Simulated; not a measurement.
# NbTeN: what the settings do to the optical spectrum

Settings are changed, step by step, from a base run on NbTeN.

Main program and level: unnamed code; DFT, PBE, plane-wave PAW, default files, scalar-relativistic, independent-particle optical response without local fields.

### 1. The structure

The cell holds 6 atoms: 2 Te, 2 Nb and 2 N. Cell: a = 3.584 Å, b = 3.584 Å, c = 35.308 Å, α = 90.0°, β = 90.0°, γ = 90.0°. It derives from NbTeN. One layer cut from layered NbTeN. Vacuum lies along c. The height across the vacuum is the one that the program set for its solve, not the one typed.

### 2. Relaxation

The structure was built or cut out here, so it is relaxed before any spectrum is computed.

This step: DFT, PBE, plane-wave PAW, default files, scalar-relativistic, relaxation.

File input.yaml:

```yaml
crystal:
  lattice:
    - [3.584273, 0.0, 0.0]
    - [0.0, 3.584273, 0.0]
    - [0.0, 0.0, 21.753876]
  atoms:
    - { symbol: Te, position: [0.0, 0.0, 0.36775056] }
    - { symbol: Te, position: [0.5, 0.5, 0.63224944] }
    - { symbol: Nb, position: [0.5, 0.5, 0.4498096] }
    - { symbol: Nb, position: [0.0, 0.0, 0.5501904] }
    - { symbol: "N", position: [0.5, 0.0, 0.5] }
    - { symbol: "N", position: [0.0, 0.5, 0.5] }
  periodic: [true, true, false]
kpoints:
  mp_grid: { grid: [8, 8, 1] }
scf:
  occupations: { method: fermi_dirac, width: 0.05 }
hamiltonian:
  xc: pbe
  pseudopotentials: { kind: paw }
output:
  forces: true
  stress: true
relax:
  f_tol: 0.02
  max_steps: 50
  cell: {}
```

On the command line:

```bash
> dft run input.yaml --threads 4 --pin off --max-ram 8192MiB --backend cpu --events-out ev --progress --plain --runs-dir out
```

Numbers of over 12 decimals in the logs are rounded to 6 here.

The program printed:

```text
[...]
cell:  # Å, volume = 450.8962 Å³
    - [3.573578, 0, 0.0]
    - [0, 3.573578, 0.0]
    - [0.0, 0.0, 35.307752]
  atoms:
    - { symbol: Te, position: [0, 0, 0.226883] }
    - { symbol: Te, position: [0.5, 0.5, 0.389239] }
    - { symbol: Nb, position: [0.5, 0.5, 0.277830] }
    - { symbol: Nb, position: [0, 0, 0.338292] }
    - { symbol: N, position: [0.5, 0, 0.308061] }
    - { symbol: N, position: [0, 0.5, 0.308061] }
[key lines of the parts left out:]
SCF converged after 7 iterations
Free energy (F): -23835.895520 eV
Fermi energy:    -4.973801 eV
P = ½ c Tr σ = -0.0043 N/m
```

It took 18 s on 4 threads of Intel Xeon Platinum 8488C (Sapphire Rapids), shared host; peak memory 1 GiB; 65 s of CPU time.

With the open boundary the program solves in a cell lengthened to 35.3 Å along the normal; volumes below are of that cell.

Relaxation path:

```
step  energy less that of the first step (eV)  largest force component (eV/Å)  volume (Å³)
   1                                   0.0000                          0.5489       453.60
   2                                  -0.0179                          0.1007       450.91
   3                                  -0.0190                          0.0535       449.89
   4                                  -0.0195                          0.0031       450.90
  5*                                  -0.0187                          0.0030       450.90
```

Relaxation steps marked * repeat the geometry before them on a plane-wave basis chosen anew for their cell, so energy and pressure can jump there.

Forces are held to the 16 operations that the run works with; a distortion that breaks them can't arise in this run.

```csv
cell as run,before,after,change
a (Å),3.584,3.574,-0.3 %
b (Å),3.584,3.574,-0.3 %
```

The atoms that moved most (Å, along periodic axes as changes of fractional coordinates times the final cell, across vacuum about the mean position):

```
atom     dx     dy      dz  length
 Nb3  0.000  0.000   0.024   0.024
 Nb4  0.000  0.000  -0.024   0.024
 Te1  0.000  0.000   0.011   0.011
 Te2  0.000  0.000  -0.011   0.011
```

Final coordinates:

```xyz
6
Lattice="3.5736 0.0000 0.0000 0.0000 3.5736 0.0000 0.0000 0.0000 35.3078" Properties=species:S:1:pos:R:3
Te    0.0000    0.0000    8.0107
Te    1.7868    1.7868   13.7432
Nb    1.7868    1.7868    9.8095
Nb    0.0000    0.0000   11.9443
N     1.7868    0.0000   10.8769
N     0.0000    1.7868   10.8769
```

The relaxation ends with a largest force component of 0.0030 eV/Å.

### 3. Spectrum

With the density converged, the vertical transitions are summed over the zone.

This step: DFT, PBE, plane-wave PAW, default files, scalar-relativistic, independent-particle optical response without local fields.

File input.yaml:

```yaml
crystal:
  lattice:
    - [3.5735777235, 0.0, 0.0]
    - [0.0, 3.5735777235, 0.0]
    - [0.0, 0.0, 20.73]
  atoms:
    - { symbol: Te, position: [0.0, 0.0, 0.3617356687] }
    - { symbol: Te, position: [0.5, 0.5, 0.6382643313] }
    - { symbol: Nb, position: [0.5, 0.5, 0.4485099637] }
    - { symbol: Nb, position: [0.0, 0.0, 0.5514900363] }
    - { symbol: "N", position: [0.5, 0.0, 0.5] }
    - { symbol: "N", position: [0.0, 0.5, 0.5] }
kpoints:
  mp_grid: { grid: [10, 10, 1] }
scf:
  occupations: { method: fermi_dirac, width: 0.1 }
hamiltonian:
  xc: pbe
  pseudopotentials: { kind: paw }
output:
  optics:
    e_range: [0, 12]
    de: 0.05
    sigma: 0.05
    drude_damping: 0.05
    nscf_kmesh: { grid: [14, 14, 1] }
    bands: { spectra_wanted_up_to: 12 }
```

The program printed:

```text
[...]
Crystal: 6 atoms, lattice volume = 264.732 Å³
Basis set: ecut = 420 eV, 5137 PW (Γ)
Bands: 41, of which v1, the nominal top of the filled ones, is band 34 counted from 1 (33 counted from 0)
[...]
k-points: 21 of 100
[...]
SCF 1 converged in 10 iterations: F = -23835.919928 eV  dr2 = 7.65e-12
[...]
SCF converged after 10 iterations
Free energy (F): -23835.919928 eV
[...]
Fermi energy:    2.440431 eV
[...]
(head of the table of spectra)
# intraband_term = drude
# n_periodic_directions = 2
# eps1_interband_at_0(xx yy zz xy xz yz) = 69.847337 69.847337 10.176740 0.000000 0.000000 0.000000
# eps1_interband_at_0_completed(xx yy zz) = 69.896422 69.896422 10.230582
# k_sum = mesh_cells
# eps2_relative_error = 0.0031
# drude_weight_relative_error = 0.0068
# eps1_interband_at_0_relative_error = 0.0068
# f_sum_interband_n_eff(xx yy zz) = 41.126600 41.126600 41.340177
# f_sum_interband_n_eff_momentum_only(xx yy zz) = 34.566976 34.566976 34.804934
# fermi_ev = 2.454853
# fermi_mp_grid = 14 14 1
# fermi_mp_shift = 0 0 0
# occupation_method = fermi_dirac
# smearing_width_ev = 1e-1
# drude_damping_ev = 5e-2
# drude_plasma_energy_squared_ev2(xx yy zz xy xz yz) = 5.571826 5.571826 0.000000 0.000000 0.000000 0.000000
# drude_plasma_energy_ev(xx yy zz) = 2.360472 2.360472 0.000000
# f_sum_intraband_n_eff(xx yy zz) = 1.069766 1.069766 0.000000
# f_sum_n_eff(xx yy zz) = 42.196366 42.196366 41.340177 of n_electrons = 68.000000
```

Wall time 39 s (4 threads); peak memory 1.7 GiB.

Read-outs, printed or worked out from the files:

| Quantity | Value |
| --- | --- |
| strongest absorbance peak | 3.188 eV |
| peak absorbance | 26.30 % |
| bands summed | 95 |
| spectra valid up to | 19.17 eV |
| program's estimate of the k-sum error in Im epsilon | 0.31 % |
| electrons in the f-sum | 42.20 |

The absorbance of the free sheet, E ∥ x or y has structure finer than the step of the table below, so its rows give means over 0.25 eV, whole bins alone (the curve runs from 0.3 to 12 eV). Peaks (eV: height): 0.500: 7.95, 2.550: 22.5, 3.200: 26.2, 4.350: 21.1, 5.350: 18.2, 7.300: 17.6, 8.100: 21.4.

Absorbance of the free sheet, E ∥ x or y against photon energy; means over each step:

| photon energy (eV) | absorbance of the free sheet, E ∥ x or y (%) |
| --- | --- |
| 0.50 | 7.08 |
| 0.75 | 5.09 |
| 1.00 | 4.70 |
| 1.25 | 8.68 |
| 1.50 | 8.48 |
| 1.75 | 9.13 |
| 2.00 | 13.1 |
| 2.25 | 16.5 |
| 2.50 | 20.6 |
| 2.75 | 20.5 |
| 3.00 | 23.7 |
| 3.25 | 22.3 |
| 3.50 | 17.0 |
| 3.75 | 16.7 |
| 4.00 | 19.0 |
| 4.25 | 20.4 |
| 4.50 | 17.9 |
| 4.75 | 16.8 |
| 5.00 | 15.5 |
| 5.25 | 17.1 |
| 5.50 | 13.8 |
| 5.75 | 12.9 |
| 6.00 | 13.8 |
| 6.25 | 12.6 |
| 6.50 | 14.3 |
| 6.75 | 15.0 |
| 7.00 | 14.1 |
| 7.25 | 16.4 |
| 7.50 | 14.8 |
| 7.75 | 19.2 |
| 8.00 | 20.6 |
| 8.25 | 20.2 |
| 8.50 | 19.5 |
| 8.75 | 16.7 |
| 9.00 | 14.7 |
| 9.25 | 13.8 |
| 9.50 | 12.6 |
| 9.75 | 11.1 |
| 10.00 | 10.3 |
| 10.25 | 9.27 |
| 10.50 | 8.21 |
| 10.75 | 7.53 |
| 11.00 | 6.04 |
| 11.25 | 5.51 |
| 11.50 | 5.33 |
| 11.75 | 5.77 |

### 4. Functional r2SCAN

r2SCAN is a meta-GGA; through the kinetic-energy density it tends to open gaps somewhat over a GGA.

This step: DFT, r2SCAN, plane-wave PAW, default files, scalar-relativistic, independent-particle optical response without local fields.

Edit input.yaml of step 3 so:

```diff
@@ -17,3 +17,3 @@
 hamiltonian:
-  xc: pbe
+  xc: r2scan
   pseudopotentials: { kind: paw }
```

The program printed:

```text
[...]
Crystal: 6 atoms, lattice volume = 264.732 Å³
Basis set: ecut = 500 eV, 6787 PW (Γ), exchange–correlation on 108×108×640 points (64 copies of the dense FFT grid, shifted against one another)
Bands: 41, of which v1, the nominal top of the filled ones, is band 34 counted from 1 (33 counted from 0)
[...]
k-points: 21 of 100
[...]
SCF 1 converged in 11 iterations: F = -23890.775820 eV  dr2 = 9.82e-12
[...]
SCF converged after 11 iterations
Free energy (F): -23890.775820 eV
[...]
Fermi energy:    2.338805 eV
[...]
(head of the table of spectra)
# intraband_term = drude
# n_periodic_directions = 2
[...]
# eps1_interband_at_0_completed(xx yy zz) = 62.044801 62.044801 8.978681
# k_sum = mesh_cells
# eps2_relative_error = 0.0030
# drude_weight_relative_error = 0.0052
# eps1_interband_at_0_relative_error = 0.0037
# f_sum_interband_n_eff(xx yy zz) = 42.888909 42.888909 42.961569
# f_sum_interband_n_eff_momentum_only(xx yy zz) = 32.952408 32.952408 33.032234
# fermi_ev = 2.354991
# fermi_mp_grid = 14 14 1
# fermi_mp_shift = 0 0 0
# occupation_method = fermi_dirac
# smearing_width_ev = 1e-1
# drude_damping_ev = 5e-2
[...]
# drude_plasma_energy_ev(xx yy zz) = 2.244387 2.244387 0.000000
# f_sum_intraband_n_eff(xx yy zz) = 0.967134 0.967134 0.000000
# f_sum_n_eff(xx yy zz) = 43.856043 43.856043 42.961569 of n_electrons = 68.000000
```

It took 70 s on 4 threads; peak memory 2.3 GiB.

Read-outs, printed or worked out from the files:

| Property | Result |
| --- | --- |
| strongest absorbance peak | 3.498 eV |
| peak absorbance | 24.52 % |
| bands summed | 94 |
| spectra valid up to | 19.96 eV |
| program's estimate of the k-sum error in Im epsilon | 0.3 % |
| electrons in the f-sum | 43.86 |

The absorbance of the free sheet has structure finer than the step of the table below, so its rows give means over 0.25 eV, whole bins alone (the curve runs from 0.3 to 12 eV). Peaks (eV: height): base run 0.500: 7.95, 2.550: 22.5, 3.200: 26.2, 4.350: 21.1, 5.350: 18.2, 7.300: 17.6, 8.100: 21.4; functional r2SCAN 2.750: 22.6, 3.500: 24.5, 4.550: 21.3, 5.700: 18.8, 7.100: 16.2, 7.850: 18.5, 8.450: 22.7.

The runs together. Table of absorbance of the free sheet by photon energy; means over each step:

| photon energy (eV) | base run (%) | functional r2SCAN (%) |
| --- | --- | --- |
| 0.50 | 7.08 | 5.72 |
| 0.75 | 5.09 | 3.97 |
| 1.00 | 4.70 | 3.75 |
| 1.25 | 8.68 | 4.90 |
| 1.50 | 8.48 | 9.58 |
| 1.75 | 9.13 | 8.26 |
| 2.00 | 13.1 | 9.55 |
| 2.25 | 16.5 | 12.7 |
| 2.50 | 20.6 | 17.0 |
| 2.75 | 20.5 | 20.6 |
| 3.00 | 23.7 | 19.1 |
| 3.25 | 22.3 | 22.9 |
| 3.50 | 17.0 | 22.7 |
| 3.75 | 16.7 | 17.1 |
| 4.00 | 19.0 | 17.0 |
| 4.25 | 20.4 | 19.3 |
| 4.50 | 17.9 | 20.5 |
| 4.75 | 16.8 | 18.6 |
| 5.00 | 15.5 | 16.0 |
| 5.25 | 17.1 | 15.3 |
| 5.50 | 13.8 | 15.9 |
| 5.75 | 12.9 | 16.8 |
| 6.00 | 13.8 | 13.0 |
| 6.25 | 12.6 | 14.0 |
| 6.50 | 14.3 | 12.2 |
| 6.75 | 15.0 | 12.8 |
| 7.00 | 14.1 | 14.7 |
| 7.25 | 16.4 | 13.2 |
| 7.50 | 14.8 | 14.4 |
| 7.75 | 19.2 | 16.4 |
| 8.00 | 20.6 | 16.1 |
| 8.25 | 20.2 | 20.7 |
| 8.50 | 19.5 | 21.6 |
| 8.75 | 16.7 | 21.1 |
| 9.00 | 14.7 | 20.8 |
| 9.25 | 13.8 | 17.5 |
| 9.50 | 12.6 | 15.1 |
| 9.75 | 11.1 | 14.3 |
| 10.00 | 10.3 | 13.4 |
| 10.25 | 9.27 | 11.7 |
| 10.50 | 8.21 | 10.7 |
| 10.75 | 7.53 | 9.19 |
| 11.00 | 6.04 | 8.55 |
| 11.25 | 5.51 | 7.59 |
| 11.50 | 5.33 | 6.91 |
| 11.75 | 5.77 | 6.64 |

The strongest peak goes from 3.19 to 3.50 eV, at 1.8 times the base run's time.

### 5. Line width, 0.3 eV

The broadening is typed; it stands in for lifetimes and for the finite mesh, and it sets peak heights.

This step: DFT, PBE, plane-wave PAW, default files, scalar-relativistic, independent-particle optical response without local fields.

Edit input.yaml of step 4 so:

```diff
@@ -17,3 +17,3 @@
 hamiltonian:
-  xc: r2scan
+  xc: pbe
   pseudopotentials: { kind: paw }
@@ -23,3 +23,3 @@
     de: 0.05
-    sigma: 0.05
+    sigma: 0.3
     drude_damping: 0.05
```

The program printed:

```text
[...]
Crystal: 6 atoms, lattice volume = 264.732 Å³
Basis set: ecut = 420 eV, 5137 PW (Γ)
Bands: 41, of which v1, the nominal top of the filled ones, is band 34 counted from 1 (33 counted from 0)
[...]
k-points: 21 of 100
[...]
SCF 1 converged in 10 iterations: F = -23835.919928 eV  dr2 = 7.65e-12
[...]
SCF converged after 10 iterations
Free energy (F): -23835.919928 eV
[...]
Fermi energy:    2.440431 eV
[...]
(head of the table of spectra)
# intraband_term = drude
# n_periodic_directions = 2
[...]
# eps1_interband_at_0_completed(xx yy zz) = 22.583714 22.583714 10.124502
# k_sum = mesh_cells
# eps2_relative_error = 0.0003
# drude_weight_relative_error = 0.0068
# eps1_interband_at_0_relative_error = 0.0067
# f_sum_interband_n_eff(xx yy zz) = 41.911150 41.911150 42.140681
# f_sum_interband_n_eff_momentum_only(xx yy zz) = 34.961788 34.961788 35.240365
# fermi_ev = 2.454849
# fermi_mp_grid = 14 14 1
# fermi_mp_shift = 0 0 0
# occupation_method = fermi_dirac
# smearing_width_ev = 1e-1
# drude_damping_ev = 5e-2
[...]
# drude_plasma_energy_ev(xx yy zz) = 2.360449 2.360449 0.000000
# f_sum_intraband_n_eff(xx yy zz) = 1.069745 1.069745 0.000000
# f_sum_n_eff(xx yy zz) = 42.980895 42.980895 42.140681 of n_electrons = 68.000000
```

Run time: 41 s. Hardware: 4 threads; peak memory 1.7 GiB.

Numbers from this step:

```
strongest absorbance peak                           : 3.044 eV
peak absorbance                                     : 22.84 %
bands summed                                        : 99
spectra valid up to                                 : 19.10 eV
program's estimate of the k-sum error in Im epsilon : 0.03 %
electrons in the f-sum                              : 42.98
```

The absorbance of the free sheet has structure finer than the step of the table below, so its rows give means over 0.25 eV, whole bins alone (the curve runs from 0.3 to 12 eV). Peaks (eV: height): base run 0.500: 7.95, 2.550: 22.5, 3.200: 26.2, 4.350: 21.1, 5.350: 18.2, 7.300: 17.6, 8.100: 21.4; line width, 0.3 eV 3.050: 22.8, 8.100: 20.2.

The runs together. Table of absorbance of the free sheet by photon energy; means over each step:

| photon energy (eV) | base run (%) | line width, 0.3 eV (%) |
| --- | --- | --- |
| 0.50 | 7.08 | 5.78 |
| 0.75 | 5.09 | 5.87 |
| 1.00 | 4.70 | 5.95 |
| 1.25 | 8.68 | 7.55 |
| 1.50 | 8.48 | 8.82 |
| 1.75 | 9.13 | 10.1 |
| 2.00 | 13.1 | 13.0 |
| 2.25 | 16.5 | 16.5 |
| 2.50 | 20.6 | 19.5 |
| 2.75 | 20.5 | 21.4 |
| 3.00 | 23.7 | 22.6 |
| 3.25 | 22.3 | 21.5 |
| 3.50 | 17.0 | 18.7 |
| 3.75 | 16.7 | 17.7 |
| 4.00 | 19.0 | 18.7 |
| 4.25 | 20.4 | 19.3 |
| 4.50 | 17.9 | 18.4 |
| 4.75 | 16.8 | 17.0 |
| 5.00 | 15.5 | 16.3 |
| 5.25 | 17.1 | 15.9 |
| 5.50 | 13.8 | 14.6 |
| 5.75 | 12.9 | 13.5 |
| 6.00 | 13.8 | 13.4 |
| 6.25 | 12.6 | 13.4 |
| 6.50 | 14.3 | 14.1 |
| 6.75 | 15.0 | 14.7 |
| 7.00 | 14.1 | 14.8 |
| 7.25 | 16.4 | 15.5 |
| 7.50 | 14.8 | 16.5 |
| 7.75 | 19.2 | 18.4 |
| 8.00 | 20.6 | 20.0 |
| 8.25 | 20.2 | 20.0 |
| 8.50 | 19.5 | 19.0 |
| 8.75 | 16.7 | 17.1 |
| 9.00 | 14.7 | 15.1 |
| 9.25 | 13.8 | 13.8 |
| 9.50 | 12.6 | 12.6 |
| 9.75 | 11.1 | 11.3 |
| 10.00 | 10.3 | 10.3 |
| 10.25 | 9.27 | 9.29 |
| 10.50 | 8.21 | 8.35 |
| 10.75 | 7.53 | 7.36 |
| 11.00 | 6.04 | 6.34 |
| 11.25 | 5.51 | 5.66 |
| 11.50 | 5.33 | 5.48 |
| 11.75 | 5.77 | 5.53 |

The strongest peak goes from 3.19 to 3.04 eV, at about the same cost.

### 6. Another setting tried

In this try the input is made faulty on purpose, to show what that does.

Edit input.yaml of step 5 so:

```diff
@@ -16,2 +16,3 @@
   occupations: { method: fermi_dirac, width: 0.1 }
+  max_iter: 60
 hamiltonian:
@@ -23,5 +24,6 @@
     de: 0.05
-    sigma: 0.3
+    sigma: 0.05
     drude_damping: 0.05
-    nscf_kmesh: { grid: [14, 14, 1] }
+    nscf_kmesh: { grid: [1, 1, 1] }
     bands: { spectra_wanted_up_to: 12 }
+    kdotp_interpolation: "off"
```

The program printed:

```text
[...]
Crystal: 6 atoms, lattice volume = 264.732 Å³
Basis set: ecut = 420 eV, 5137 PW (Γ)
Bands: 41, of which v1, the nominal top of the filled ones, is band 34 counted from 1 (33 counted from 0)
Symmetry: 16 space group operations
[...]
k-points: 21 of 100
[...]
SCF iter   1: F=—  HF=-23835.919474 eV  |F-HF|=—  |Δ(HF+E_count)|=         —  Δρ=4.83e-3  dr2=1.23e-1  ethr=1.77e-3  ⟨swp⟩=8.5  Hψ=3835  notcnv=0
[...]
SCF iter  10: F=-23835.919928 eV  HF=-23835.919928 eV  |F-HF|=8.00e-11  |Δ(HF+E_count)|=  6.91e-10  Δρ=5.11e-8  dr2=7.65e-12  ethr=1.00e-12  ⟨swp⟩=5.0  Hψ=2591  notcnv=0
SCF 1 converged in 10 iterations: F = -23835.919928 eV  dr2 = 7.65e-12
[...]
NSCF: frozen V_eff on 1 k-points
WARN: output.optics: on 12 of the rows wanted, those up to 12.000 eV, the interband eps1 + i eps2 is not bounded in the bands left out, and is left empty along some axis. In full: what the bands over the 95 summed would add to the interband eps1 and eps2 is held between a lower and an upper bound (18 Lanczos steps). eps1_interband and eps2_interband are given on every row as the summed bands alone make them. Along an axis, on a row where the two bounds hold the interband eps1 + i eps2 to 0.5 % of its modulus, its cells (eps1_interband_completed, eps2_interband_completed) are given (a cell that is left empty reads nan in the table and null in the record). [rest of the remark cut]
SCF converged after 10 iterations
Free energy (F): -23835.919928 eV
[...]
Internal energy: -23835.806365 eV  (E = F + TS)
E sigma→0 (E₀):  -23835.863146 eV
Entropy (-TS):   -0.113563 eV (-18.927 meV/atom)
Fermi energy:    2.440431 eV
[...]
--- Band table (eV; the first three rows and the last of 21) ---
  k-point 0: bands = [... 30 lower, 2.2633, 2.2633, 2.3575, 2.7497, 2.9143, 2.9143, 3.6332, 4.2059, ... 3 higher]
  k-point 1: bands = [... 30 lower, 1.4451, 1.9810, 2.1435, 2.5169, 2.9496, 3.0592, 3.8545, 4.4441, ... 3 higher]
  k-point 2: bands = [... 30 lower, 0.8858, 1.0851, 1.9507, 2.7125, 3.0846, 3.1468, 4.3464, 4.6704, ... 3 higher]
  k-point 20: bands = [... 30 lower, -0.2858, -0.2858, 1.3141, 1.3141, 2.7109, 2.7109, 4.3012, 4.3012, ... 3 higher]
```

Wall time 6.8 s (4 threads); peak memory 0.76 GiB.

In the SCF lines HF is the Harris–Foulkes energy and dr2 the Hartree energy of the density residual, in eV; the loop may stop once dr2 is under the threshold and the program's other checks hold. Hψ counts applications of the Hamiltonian.

The run finished. A setting was moved off its sound value on purpose, so it serves as a test and not as the result.

The fault put into the input: one k-point with the interpolation off (output.optics.kdotp_interpolation = "off" and output.optics.nscf_kmesh.grid = [1, 1, 1]).

The base run's input doesn't have this fault.

(Part 1 of 2 ends here.)

[Logs are printed without paths, hosts, clocks, repeated set-up lines and the standing remarks that a program may print on its own settings, such as how far it seeks lower states.]

[Hosts, paths, dates, database ids (printed as entryN), source tags and the programs' standing remarks are cut or masked in the printed files.]
